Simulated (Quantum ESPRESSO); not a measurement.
Entries from a set of simulations; values are calculated unless marked as measured. Some values are withheld and marked by numbers in brackets.

```xyz
5
Lattice="4.150 0.000 0.000 0.000 4.150 0.000 0.000 0.000 4.150" Properties=species:S:1:pos:R:3 pbc="T T T" subject="BaZrO3 (Pm-3m): Raman and infrared activity" method="DFT LDA, scalar-relativistic, plane waves, PseudoDojo norm-conserving pseudopotentials" program="Quantum ESPRESSO 8.0 development, patched" settings_of_one_run="cutoff 84 Ry, 6×6×6 k-mesh, fixed occupations, response threshold 1.00e-18, field response on, Raman on, q point (0, 0, 0)" notes="These are harmonic frequencies at zero temperature: anharmonic shifts and linewidths and thermal expansion are left out. Spin-orbit coupling is left out, which can matter for the heavy elements here." space_group_after_relaxation="Pm-3m" volume_per_atom="14.3 Å³" gap_on_the_k_mesh="3.17 eV" highest_optical_zone_centre_mode_no_lo_to_term="524.5 cm⁻¹" lowest_optical_zone_centre_mode="97.3 cm⁻¹" highest_mode_moved_by_the_lo_to_term="[1]" mean_high_frequency_dielectric_constant="4.90" largest_born_charge_in_size_third_of_the_trace="6.11 e" mean_static_dielectric_constant="64.5" imaginary_optical_modes_at_the_zone_centre_no_q_mesh_in_this_session="none"
Ba    0.000    0.000    0.000
Zr    2.075    2.075    2.075
O     0.000    2.075    2.075
O     2.075    0.000    2.075
O     2.075    2.075    0.000
```

Fill in the bracketed values.

[1] highest mode moved by the LO-TO term (BaZrO3): 714.0 cm⁻¹. Along the directions run, the highest mode that the macroscopic field moves lies at 714 cm⁻¹.

Wall times in the study that this comes from, which may hold more runs than are used here (LDA, BaZrO3, 5 atoms), on shared hosts:

| program | run | k-mesh | cutoff | hardware | runs | wall time |
| --- | --- | --- | --- | --- | --- | --- |
| Quantum ESPRESSO's pw.x | SCF | 4×4×4 | 84 Ry | 4 MPI ranks of Intel Xeon at 2.70GHz | 1 | 12 s |
| Quantum ESPRESSO's pw.x | cell relaxation | 6×6×6 | 101 Ry | 4 MPI ranks of Intel Xeon at 2.70GHz | 1 | 1.9 min |
| Quantum ESPRESSO's pw.x | SCF | 6×6×6 | 84 Ry | 4 MPI ranks of Intel Xeon at 2.70GHz | 1 | 17 s |
| Quantum ESPRESSO's ph.x | phonons by linear response | 6×6×6 | 84 Ry | 4 MPI ranks of Intel Xeon at 2.70GHz | 1 | 26 min |
| Quantum ESPRESSO's dynmat.x | zone-centre modes, IR and Raman | 6×6×6 | 84 Ry | 1 thread of Intel Xeon at 2.70GHz | 3 | 0.66 to 0.67 s each |
| Quantum ESPRESSO's dynmat.x | zone-centre modes, IR and Raman (altered settings) | 6×6×6 | 84 Ry | 1 thread of Intel Xeon at 2.70GHz | 1 | 0.67 s |

Each time is that of one step. Some steps read the files of earlier runs, which need not all be listed here.

[Host names and launcher messages were left out of these logs when they were recorded.]

[Logs are printed without paths, hosts, clocks, repeated set-up lines and the standing remarks that a program may print on its own settings, such as how far it seeks lower states.]

[Hosts, paths, dates, database ids (printed as entryN), source tags and the programs' standing remarks are cut or masked in the printed files.]
